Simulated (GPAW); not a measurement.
# Optical spectrum of NaC, level by level

Settings are changed, step by step, from a base run on NaC. The cell comes from an older database entry, whose edges can differ from later determinations, mostly by under a per cent.

Calculated with GPAW 26.7.0; DFT, RPBE, plane-wave PAW (GPAW data sets), scalar-relativistic, RPA, optical limit.

### 1. The structure

The structure is orthorhombic, space group Immm (No. 71). Conventional cell: a = 4.189 Å, b = 5.386 Å, c = 6.401 Å, α = 90.00°, β = 90.00°, γ = 90.00°. Nearest to Na lie 6 C at 2.61 to 2.72 Å. Nearest to C lie 1 C at 1.20 Å and 6 Na at 2.61 to 2.72 Å. Farther neighbours are not listed.

### 2. Ground state

The self-consistent density comes first; it also tells whether there is a gap, which decides the occupations and the need for a Drude term.

This step: DFT, RPBE, plane-wave PAW (GPAW data sets), scalar-relativistic, ground state (GPAW 26.7.0).

File gs.py:

```python
from ase import Atoms
from ase.dft.bandgap import bandgap
from gpaw import GPAW, PW, FermiDirac

atoms = Atoms(['Na', 'Na', 'C', 'C'],
              cell=[[-2.09465000, 2.69310000, 3.20035000],
                    [2.09465000, -2.69310000, 3.20035000],
                    [2.09465000, 2.69310000, -3.20035000]],
              scaled_positions=[[0.24460000, 0.24460000, 0.00000000],
                                [0.75540000, 0.75540000, 0.00000000],
                                [0.38860000, 0.00000000, 0.38860000],
                                [0.61140000, 0.00000000, 0.61140000]],
              pbc=[True, True, True])
atoms.calc = GPAW(mode=PW(500), xc='RPBE', kpts={'size': (7, 7, 7), 'gamma': True},
                  occupations=FermiDirac(0.05), maxiter=150, txt='gs.txt')
print('energy (eV)', atoms.get_potential_energy())
print('Fermi level (eV)', atoms.calc.get_fermi_level())
print('valence electrons', atoms.calc.get_number_of_electrons())
print('gap (eV)', bandgap(atoms.calc, output=None)[0])
print('direct gap (eV)', bandgap(atoms.calc, direct=True, output=None)[0])
atoms.calc.write('gs.gpw')
```

On the command line:

```bash
$ OMP_NUM_THREADS=1 python gs.py
```

Numbers of over 12 decimals in the logs are rounded to 6 here.

Log:

```text
__  _  _
 | _ |_)|_||  |
 |__||  | ||/\| - 26.7.0

Versions:
  Python: 3.12.14
  ASE:    3.29.0
  Numpy:  2.5.5
  Scipy:  1.18.1
  Libxc:  7.0.0

Input parameters:
  mode=PW(ecut=500.0),
  kpts=MonkhorstPack(size=(7, 7, 7), gamma=True),
  maxiter=150,
  occupations=Occupations(name='fermi-dirac', width=0.05, fixmagmom=False),
  xc=XC(name='RPBE')

Diagonalizing LCAO Hamiltonian
Converting LCAO to pw mode

       Na

[...]
|         16 |        10.878 |     0.000 |
|         17 |        11.365 |     0.000 |

Gap: 3.953 eV
Transition (v -> c):
  (s=0, k=22, n=10, [0.29, 0.29, 0.29]) -> (s=0, k=26, n=11, [0.43, -0.43, 0.00])
Direct/indirect transitions are different
Direct gap: 3.990 eV
Transition at: (s=0, k=26, n=10, [0.43, -0.43, 0.00])

--- standard output ---
energy (eV) -19.084250
Fermi level (eV) 1.723700
valence electrons 22.0
gap (eV) 3.952506
direct gap (eV) 3.990265
[key lines of the parts left out:]
Converged in 9 steps
Free energy:     -19.084250
dipole moment: (-12.210812, 5.703751, -6.778072)  # |e|*Ang
```

Elapsed: 31 s, on 1 thread of Arm Neoverse V2, shared host; peak memory 0.2 GiB.

This step gave:

| Property | Result |
| --- | --- |
| energy | -19.08 eV |
| Fermi energy | 1.724 eV |
| gap on the k-mesh | 3.953 eV |
| direct gap on the mesh | 3.990 eV |
| electrons | 22 |

There is a gap, 3.95 eV on this mesh (points off the mesh can give less), so no carriers' term is needed.

### 3. Bands for the response

At the fixed density, many empty bands are solved on the mesh of the response, since the spectrum sums over them.

This step: DFT, RPBE, plane-wave PAW (GPAW data sets), scalar-relativistic, bands at fixed density (GPAW 26.7.0).

File nscf.py:

```python
from ase.dft.bandgap import bandgap
from gpaw import GPAW, FermiDirac

calc = GPAW('gs.gpw').fixed_density(kpts={'size': (8, 8, 8), 'gamma': True}, nbands=52, convergence={'bands': 46},
                                    occupations=FermiDirac(0.001), txt='nscf.txt')
print('gap (eV)', bandgap(calc, output=None)[0])
print('direct gap (eV)', bandgap(calc, direct=True, output=None)[0])
print('top band over the Fermi level (eV)', min(calc.get_eigenvalues(kpt=k)[45] for k in range(len(calc.get_ibz_k_points()))) - calc.get_fermi_level())
calc.write('full.gpw', mode='all')
```

On the command line:

```bash
$ OMP_NUM_THREADS=1 python nscf.py
```

Log:

```text
Diagonalizing LCAO Hamiltonian
Converting LCAO to pw mode
convergence criteria:
- Maximum integral of absolute [eigenst]ate change: 4e-08 eV^2 / valence electron
maximum number of iterations: 150

SCF iterations
|iter     |      energy | eigst |  dens |
|iter:   1||             | +3.56 |       |
|iter:   2||             | +2.22 |       |
|iter:   3||             | +1.15 |       |
[...]
|iter:  11||             | -6.75 |       |
|iter:  12||             | -7.35 |       |
|iter:  13||             | -7.86c|       |
SCF steps: 13
  __  _  _
 | _ |_)|_||  |
 |__||  | ||/\| - 26.7.0

Versions:
  Python: 3.12.14
  ASE:    3.29.0
  Numpy:  2.5.5
  Scipy:  1.18.1
  Libxc:  7.0.0

Input parameters:
  mode=PW(ecut=500.0),
  convergence={'bands': 46},
  gpts=array([25, 25, 25]),
  kpts=MonkhorstPack(size=(8, 8, 8), gamma=True),
  maxiter=150,
  nbands=52,
  occupations=Occupations(name='fermi-dirac', width=0.001, fixmagmom=False),
  parallel={},
  xc=XC(name='RPBE')

--- standard output ---
gap (eV) 3.822602
direct gap (eV) 3.852159
top band over the Fermi level (eV) 31.021971
```

It took 2.8 min on 1 thread; peak memory 0.34 GiB.

This step gave:

```
gap on the k-mesh      : 3.823 eV
direct gap on the mesh : 3.852 eV
```

### 4. Dielectric function, RPA

Transitions between filled and empty bands, summed over the zone, give the optical response, so mesh, band count and broadening shape it.

The induced potential is part of this response.

This step: DFT, RPBE, plane-wave PAW (GPAW data sets), scalar-relativistic, RPA, optical limit (GPAW 26.7.0).

File df.py:

```python
from gpaw.response.df import DielectricFunction

df = DielectricFunction('full.gpw', frequencies={'type': 'nonlinear', 'domega0': 0.03, 'omega2': 8},
                        ecut=30,
                        eta=0.15,
                        nbands=46,
                        txt='df.txt')
for direction in ['x', 'y', 'z']:
    df.get_dielectric_function(xc='RPA', direction=direction, filename=f'df_{direction}.csv')
```

On the command line:

```bash
$ OMP_NUM_THREADS=1 python df.py
```

Log:

```text
Using integrator: PointIntegrator
NonLinearFrequencyDescriptor(from 0.000 to 58.501 eV, 485 points)
Nonperiodic BCs:  [False False False]
Using integrator: PointIntegrator
NonLinearFrequencyDescriptor(from 0.000 to 58.501 eV, 485 points)
Nonperiodic BCs:  [False False False]

Calculating chi0 body with:
    Ground state adapter containing:
    Number of spins: 1
    Number of kpoints: 512
    Number of irreducible kpoints: 95
    Number of completely occupied states: 11
    Number of partially occupied states: 11

    Linear response parametrization:
    q_c: [0.0, 0.0, 0.0]
[...]
Calculating chi0 optical extensions with:
    Ground state adapter containing:
    Number of spins: 1
    Number of kpoints: 512
    Number of irreducible kpoints: 95
    Number of completely occupied states: 11
    Number of partially occupied states: 11

    Linear response parametrization:
    Number of frequency points: 485
    Planewave cutoff: 30.0
    Number of bands: 46
    Number of planewaves: 25
    Broadening (eta): 0.15
Integrating chi0 head and wings.

Symmetries of q_c:
    Direct symmetries (Uq -> q): 8
    Indirect symmetries (TUq -> q): 0
In total 8 allowed symmetries.

95 groups of equivalent kpoints. 81.4453125% reduction.

Integral kind: spectral function wings
```

Run time: 23 s. Hardware: 1 thread; peak memory 0.24 GiB.

This step gave:

```
electronic dielectric constant ε∞, mean over x, y and z (by symmetry where fewer were run) : 2.303
centre of weight of the strongest loss peak in the window                                  : 13.25 eV
```

Sum at mesh points, not converged in k; values under the direct gap are tails of Lorentzian lines. Im ε against photon energy; read off at these points:

```csv
photon energy (eV),E ∥ x,E ∥ y,E ∥ z
0.00,0,0,0
0.50,0.00243,0.00396,0.00279
1.00,0.00500,0.00820,0.00579
1.50,0.00790,0.0131,0.00925
2.00,0.0114,0.0190,0.0136
2.50,0.0158,0.0269,0.0195
3.00,0.0221,0.0386,0.0287
3.50,0.0325,0.0595,0.0480
4.00,0.0661,0.138,0.155
4.50,0.135,0.320,0.252
5.00,0.248,0.571,0.438
5.50,0.743,1.33,1.31
6.00,1.08,2.02,1.43
6.50,1.50,2.57,1.89
6.82,1.89,3.30,1.97
7.00,2.05,3.52,1.77
7.32,2.44,4.50,1.49
7.38,2.44,4.60,1.47
7.50,2.26,4.52,1.40
8.00,1.78,3.54,1.31
8.50,1.85,2.19,1.77
9.00,2.39,2.09,2.38
9.09,2.41,1.92,2.48
9.50,2.25,1.80,1.99
10.00,1.70,1.67,1.94
10.38,1.97,1.43,1.62
10.50,1.89,1.39,1.60
11.00,1.24,1.62,1.27
11.50,1.14,1.34,0.966
12.00,1.10,0.848,0.870
12.50,1.04,0.537,0.970
13.00,0.666,0.518,0.768
13.50,0.453,0.403,0.591
14.00,0.398,0.333,0.456
14.50,0.375,0.338,0.469
15.00,0.357,0.267,0.370
15.50,0.375,0.306,0.367
16.00,0.307,0.274,0.356
16.50,0.273,0.200,0.405
17.00,0.231,0.262,0.401
17.50,0.254,0.478,0.374
18.00,0.311,0.556,0.334
18.50,0.325,0.520,0.349
19.00,0.427,0.559,0.387
19.50,0.503,0.537,0.344
```

The most distinct maxima of the Im ε (E ∥ x) lie at 7.32 and 9.09 eV, the highest at 7.32 eV. 

### 5. Long-range kernel, α = 0.5 with scissors of 1.5 eV

A model kernel that shifts strength to the edge, as excitons do.

This step: DFT, RPBE, plane-wave PAW (GPAW data sets), scalar-relativistic, linear-response TDDFT with the long-range kernel, α = 0.5, optical limit (GPAW 26.7.0).

File df.py:

```python
from gpaw.response.df import DielectricFunction

df = DielectricFunction('full.gpw', frequencies={'type': 'nonlinear', 'domega0': 0.03, 'omega2': 8},
                        ecut=30,
                        eta=0.15,
                        nbands=46,
                        eshift=1.5,
                        txt='df.txt')
for direction in ['x']:
    df.get_dielectric_function(xc='LR0.5', direction=direction, filename=f'df_{direction}.csv')
```

On the command line:

```bash
$ OMP_NUM_THREADS=1 python df.py
```

Log:

```text
Using integrator: PointIntegrator
NonLinearFrequencyDescriptor(from 0.000 to 58.501 eV, 485 points)
Nonperiodic BCs:  [False False False]
Using integrator: PointIntegrator
NonLinearFrequencyDescriptor(from 0.000 to 58.501 eV, 485 points)
Nonperiodic BCs:  [False False False]

Calculating chi0 body with:
    Ground state adapter containing:
    Number of spins: 1
    Number of kpoints: 512
    Number of irreducible kpoints: 95
    Number of completely occupied states: 11
    Number of partially occupied states: 11

    Linear response parametrization:
    q_c: [0.0, 0.0, 0.0]
[...]
Calculating chi0 optical extensions with:
    Ground state adapter containing:
    Number of spins: 1
    Number of kpoints: 512
    Number of irreducible kpoints: 95
    Number of completely occupied states: 11
    Number of partially occupied states: 11

    Linear response parametrization:
    Number of frequency points: 485
    Planewave cutoff: 30.0
    Number of bands: 46
    Number of planewaves: 25
    Broadening (eta): 0.15
Integrating chi0 head and wings.

Symmetries of q_c:
    Direct symmetries (Uq -> q): 8
    Indirect symmetries (TUq -> q): 0
In total 8 allowed symmetries.

95 groups of equivalent kpoints. 81.4453125% reduction.

Integral kind: spectral function wings
```

Run time: 23 s. Hardware: 1 thread; peak memory 0.23 GiB.

Read-outs, printed or worked out from the files:

```
electronic dielectric constant ε∞ along x                 : 2.055
centre of weight of the strongest loss peak in the window : 14.75 eV
```

The runs together. Table of Im ε by photon energy; read off at these points:

```csv
photon energy (eV),base run,"long-range kernel, α = 0.5 with scissors of 1.5 eV"
0.00,0,0
0.50,0.00243,0.00155
1.00,0.00500,0.00315
1.50,0.00790,0.00489
2.00,0.0114,0.00683
2.50,0.0158,0.00910
3.00,0.0221,0.0118
3.50,0.0325,0.0154
4.00,0.0661,0.0201
4.50,0.135,0.0269
5.00,0.248,0.0386
5.50,0.743,0.0771
6.00,1.08,0.157
6.50,1.50,0.295
7.00,2.05,0.883
7.32,2.44,1.02
7.50,2.26,1.29
8.00,1.78,1.80
8.50,1.85,2.38
8.83,2.22,2.73
9.00,2.39,2.44
9.09,2.41,2.28
9.50,2.25,1.90
10.00,1.70,2.04
10.38,1.97,2.40
10.50,1.89,2.51
11.00,1.24,2.24
11.50,1.14,1.72
12.00,1.10,1.84
12.50,1.04,1.19
13.00,0.666,1.10
13.50,0.453,1.07
14.00,0.398,0.994
14.50,0.375,0.633
15.00,0.357,0.439
15.50,0.375,0.390
16.00,0.307,0.370
16.50,0.273,0.354
17.00,0.231,0.373
17.50,0.254,0.304
18.00,0.311,0.274
18.50,0.325,0.234
19.00,0.427,0.262
19.50,0.503,0.320
```

ε∞ along x goes from 2.16 to 2.05 and the centre of weight of the strongest loss peak goes from 13.3 to 14.8 eV, at about the same cost with the bands' step included (this step alone took 23 s, against 23 s). Kernel and scissors change together here, so their effects are mixed. The two runs hold different numbers of directions, so their times don't compare closely.

### 6. Fewer bands

Transitions reach only as high as the empty bands summed, and the bands left out also lower the static response.

This step: DFT, RPBE, plane-wave PAW (GPAW data sets), scalar-relativistic, RPA, optical limit (GPAW 26.7.0).

File df.py:

```python
from gpaw.response.df import DielectricFunction

df = DielectricFunction('full.gpw', frequencies={'type': 'nonlinear', 'domega0': 0.03, 'omega2': 8},
                        ecut=30,
                        eta=0.15,
                        nbands=22,
                        txt='df.txt')
for direction in ['x']:
    df.get_dielectric_function(xc='RPA', direction=direction, filename=f'df_{direction}.csv')
```

On the command line:

```bash
$ OMP_NUM_THREADS=1 python df.py
```

Log:

```text
Using integrator: PointIntegrator
NonLinearFrequencyDescriptor(from 0.000 to 39.119 eV, 432 points)
Nonperiodic BCs:  [False False False]
Using integrator: PointIntegrator
NonLinearFrequencyDescriptor(from 0.000 to 39.119 eV, 432 points)
Nonperiodic BCs:  [False False False]

Calculating chi0 body with:
    Ground state adapter containing:
    Number of spins: 1
    Number of kpoints: 512
    Number of irreducible kpoints: 95
    Number of completely occupied states: 11
    Number of partially occupied states: 11

    Linear response parametrization:
    q_c: [0.0, 0.0, 0.0]
[...]
Calculating chi0 optical extensions with:
    Ground state adapter containing:
    Number of spins: 1
    Number of kpoints: 512
    Number of irreducible kpoints: 95
    Number of completely occupied states: 11
    Number of partially occupied states: 11

    Linear response parametrization:
    Number of frequency points: 432
    Planewave cutoff: 30.0
    Number of bands: 22
    Number of planewaves: 25
    Broadening (eta): 0.15
Integrating chi0 head and wings.

Symmetries of q_c:
    Direct symmetries (Uq -> q): 8
    Indirect symmetries (TUq -> q): 0
In total 8 allowed symmetries.

95 groups of equivalent kpoints. 81.4453125% reduction.

Integral kind: spectral function wings
```

It took 12 s on 1 thread; peak memory 0.23 GiB.

This step gave:

| Property | Result |
| --- | --- |
| electronic dielectric constant ε∞ along x | 2.119 |

The runs together. Table of Im ε by photon energy; read off at these points:

```csv
photon energy (eV),base run,fewer bands
0.0,0,0
1.0,0.00500,0.00503
2.0,0.0114,0.0114
3.0,0.0221,0.0222
4.0,0.0661,0.0663
5.0,0.248,0.249
6.0,1.08,1.07
7.0,2.05,2.02
7.3,2.42,2.36
7.4,2.42,2.38
8.0,1.78,1.78
9.0,2.39,2.35
10.0,1.70,1.65
10.4,1.97,2.03
11.0,1.24,-
12.0,1.10,-
13.0,0.666,-
14.0,0.398,-
15.0,0.357,-
16.0,0.307,-
17.0,0.231,-
18.0,0.311,-
19.0,0.427,-
```

ε∞ along x goes from 2.16 to 2.12, at about the same cost with the bands' step included (this step alone took 12 s, against 23 s). The two runs hold different numbers of directions, so their times don't compare closely.

### 7. Scissors of 1 eV

A scissors shift moves all empty bands up rigidly, as a cheap stand-in for the quasiparticle correction.

Changes to df.py since step 6:

```diff
@@ -5,3 +5,4 @@
                         eta=0.15,
-                        nbands=22,
+                        nbands=46,
+                        eshift=1,
                         txt='df.txt')
```

On the command line:

```bash
$ OMP_NUM_THREADS=1 python df.py
```

Log:

```text
Using integrator: PointIntegrator
NonLinearFrequencyDescriptor(from 0.000 to 58.501 eV, 485 points)
Nonperiodic BCs:  [False False False]
Using integrator: PointIntegrator
NonLinearFrequencyDescriptor(from 0.000 to 58.501 eV, 485 points)
Nonperiodic BCs:  [False False False]

Calculating chi0 body with:
    Ground state adapter containing:
    Number of spins: 1
    Number of kpoints: 512
    Number of irreducible kpoints: 95
    Number of completely occupied states: 11
    Number of partially occupied states: 11

    Linear response parametrization:
    q_c: [0.0, 0.0, 0.0]
[...]
Calculating chi0 optical extensions with:
    Ground state adapter containing:
    Number of spins: 1
    Number of kpoints: 512
    Number of irreducible kpoints: 95
    Number of completely occupied states: 11
    Number of partially occupied states: 11

    Linear response parametrization:
    Number of frequency points: 485
    Planewave cutoff: 30.0
    Number of bands: 46
    Number of planewaves: 25
    Broadening (eta): 0.15
Integrating chi0 head and wings.

Symmetries of q_c:
    Direct symmetries (Uq -> q): 8
    Indirect symmetries (TUq -> q): 0
In total 8 allowed symmetries.

95 groups of equivalent kpoints. 81.4453125% reduction.

Integral kind: spectral function wings
```

Elapsed: 24 s, on 1 thread; peak memory 0.24 GiB.

This step gave:

| Quantity | Value |
| --- | --- |
| electronic dielectric constant ε∞ along x | 2.052 |
| centre of weight of the strongest loss peak in the window | 14.32 eV |

The runs together. Im ε against photon energy; read off at these points:

```csv
photon energy (eV),base run,scissors of 1 eV
0.00,0,0
0.50,0.00243,0.00167
1.00,0.00500,0.00341
1.50,0.00790,0.00531
2.00,0.0114,0.00747
2.50,0.0158,0.0100
3.00,0.0221,0.0132
3.50,0.0325,0.0175
4.00,0.0661,0.0236
4.50,0.135,0.0338
5.00,0.248,0.0673
5.50,0.743,0.136
6.00,1.08,0.250
6.50,1.50,0.745
7.00,2.05,1.08
7.32,2.44,1.23
7.50,2.26,1.50
8.00,1.78,2.06
8.33,1.64,2.45
8.50,1.85,2.27
9.00,2.39,1.79
9.09,2.41,1.70
9.50,2.25,1.85
10.00,1.70,2.39
10.38,1.97,2.31
10.50,1.89,2.26
11.00,1.24,1.71
11.50,1.14,1.92
12.00,1.10,1.26
12.50,1.04,1.15
13.00,0.666,1.12
13.50,0.453,1.05
14.00,0.398,0.680
14.50,0.375,0.460
15.00,0.357,0.406
15.50,0.375,0.380
16.00,0.307,0.362
16.50,0.273,0.379
17.00,0.231,0.311
17.50,0.254,0.275
18.00,0.311,0.235
18.50,0.325,0.257
19.00,0.427,0.314
19.50,0.503,0.331
```

ε∞ along x goes from 2.16 to 2.05 and the centre of weight of the strongest loss peak goes from 13.3 to 14.3 eV, at about the same cost with the bands' step included (this step alone took 24 s, against 23 s). The two runs hold different numbers of directions, so their times don't compare closely.

### 8. Runs side by side

Times include the step that made the bands; memory is that of the last step alone.

Times are for 1 thread of Arm Neoverse V2, shared host. The runs compared:

```csv
no.,run,electronic dielectric constant ε∞ along x,time,memory (GiB)
1,"dielectric function, RPA",2.158,3.2 min,0.24
2,"long-range kernel, α = 0.5 with scissors of 1.5 eV",2.055,3.2 min,0.23
3,fewer bands,2.119,3 min,0.23
4,scissors of 1 eV,2.052,3.3 min,0.24
```

### 9. Results

```
electronic dielectric constant ε∞, mean over x, y and z (by symmetry where fewer were run) (RPA) : 2.30
centre of weight of the strongest loss peak in the window, first axis                            : 13.3 eV
```

ε∞ moves most in “scissors of 1 eV, E ∥ x” (-5 %), “long-range kernel, α = 0.5 with scissors of 1.5 eV, E ∥ x” (-5 %) and “fewer bands, E ∥ x” (-2 %). On the mesh the gap is 3.82 eV and the least direct gap 3.85 eV. Across the runs of step 8 the electronic dielectric constant ε∞ along x runs from 2.05 (scissors of 1 eV) to 2.16 (dielectric function, RPA). In the base spectrum excitons and phonon-assisted transitions are missing; RPBE gaps are as a rule too small, which pulls the onset down and ε∞ up. Long-range and bootstrap kernels model the attraction of electron and hole only roughly. In the base run the sum runs over mesh points 0.24 Å⁻¹ apart with no interpolation, so peaks are partly noise of the mesh and static values carry its error.

[Machine, clock and banner lines and Python warnings are left out of the logs.]

[Logs are printed without paths, hosts, clocks, repeated set-up lines and the standing remarks that a program may print on its own settings, such as how far it seeks lower states.]

[Hosts, paths, dates, database ids (printed as entryN), source tags and the programs' standing remarks are cut or masked in the printed files.]
